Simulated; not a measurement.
**What do other settings change for glassy Al2O3 (180 atoms)?**

Density of this cell: 3.05 g/cm³. The cell holds 180 atoms: 72 Al and 108 O. Cell: a = 12.596 Å, b = 12.596 Å, c = 12.596 Å, α = 90.0°, β = 90.0°, γ = 90.0°. 180 atoms (72 Al, 108 O) placed at random at 3.05 g/cm³, melted at 4500 K for 20 ps at fixed volume with the Morse and Coulomb pair potential with partial charges (Pedone, Malavasi, Menziani, Cormack and Segre, J. Phys. Chem. B 110, 11780 (2006)). Quenched from 4500 K to 300 K at 20 K/ps and fixed volume, held 5 ps. The starting density is a measured one.

Geometry: as built.

Reference run: Kohn-Sham DFT, PBE, PAW (set soft_2), plane waves, cutoff 420 eV, Γ point, fixed occupations.

* r.m.s. force component: 0.9606 eV/Å
* pressure: 4.442 GPa
* gap (highest filled to lowest empty level): 2.901 eV
* SCF cycles: 9
* time: 53 s on 4 threads of Arm Neoverse V2, shared host

**Question.** The same geometry is run again with each of these changes. How far do the results move, and how long does each run take?
- functional HSE06
- functional r2SCAN (500 eV)
- functional LDA
- functional PBEsol
- basis.ecutrho_ratio = 9 and basis.ecutwfc = "550 eV"

Each row is set against the plane-wave reference (Kohn-Sham DFT, PBE, PAW (set soft_2), plane waves; r.m.s. force component 0.961 eV/Å). Energies are set beside the reference only for runs with its functional, potentials and electron count. Times are for 4 threads of Arm Neoverse V2, shared host. The reference's time includes grids, which some other runs skip.

```csv
run,"Δ force, r.m.s. (meV/Å)",share of r.m.s. force (%),Δ energy (meV/atom),Δ pressure (GPa),Δ gap (eV),cycles,time,host memory (GiB)
reference,-,-,-,-,-,9,53 s,3.1
functional HSE06,97.0,10.1,-,-5.64,1.65,27,17 min,6.1
functional r2SCAN (500 eV),74.1,7.72,-,-5.32,0.626,9,2 min,6.0
functional LDA,103,10.7,-,-8.75,-0.110,10,51 s,2.9
functional PBEsol,31.7,3.30,-,-3.69,-0.095,10,52 s,3.1
basis.ecutrho_ratio = 9 and basis.ecutwfc = "550 eV",0.64,0.0666,-3.22,0.0072,8.0e-4,9,1.8 min,5.9
```

Among the changes of functional, dispersion, potentials or spin set against this reference, functional LDA moves the forces most, by 103 meV/Å r.m.s. (11 %). The setting basis.ecutrho_ratio = 9 and basis.ecutwfc = "550 eV" changes forces by 0.64 meV/Å r.m.s. The gap changes by +1.65 eV with HSE06. 

[Logs are printed without paths, hosts, clocks, repeated set-up lines and the standing remarks that a program may print on its own settings, such as how far it seeks lower states.]

[Hosts, paths, dates, database ids (printed as entryN), source tags and the programs' standing remarks are cut or masked in the printed files.]
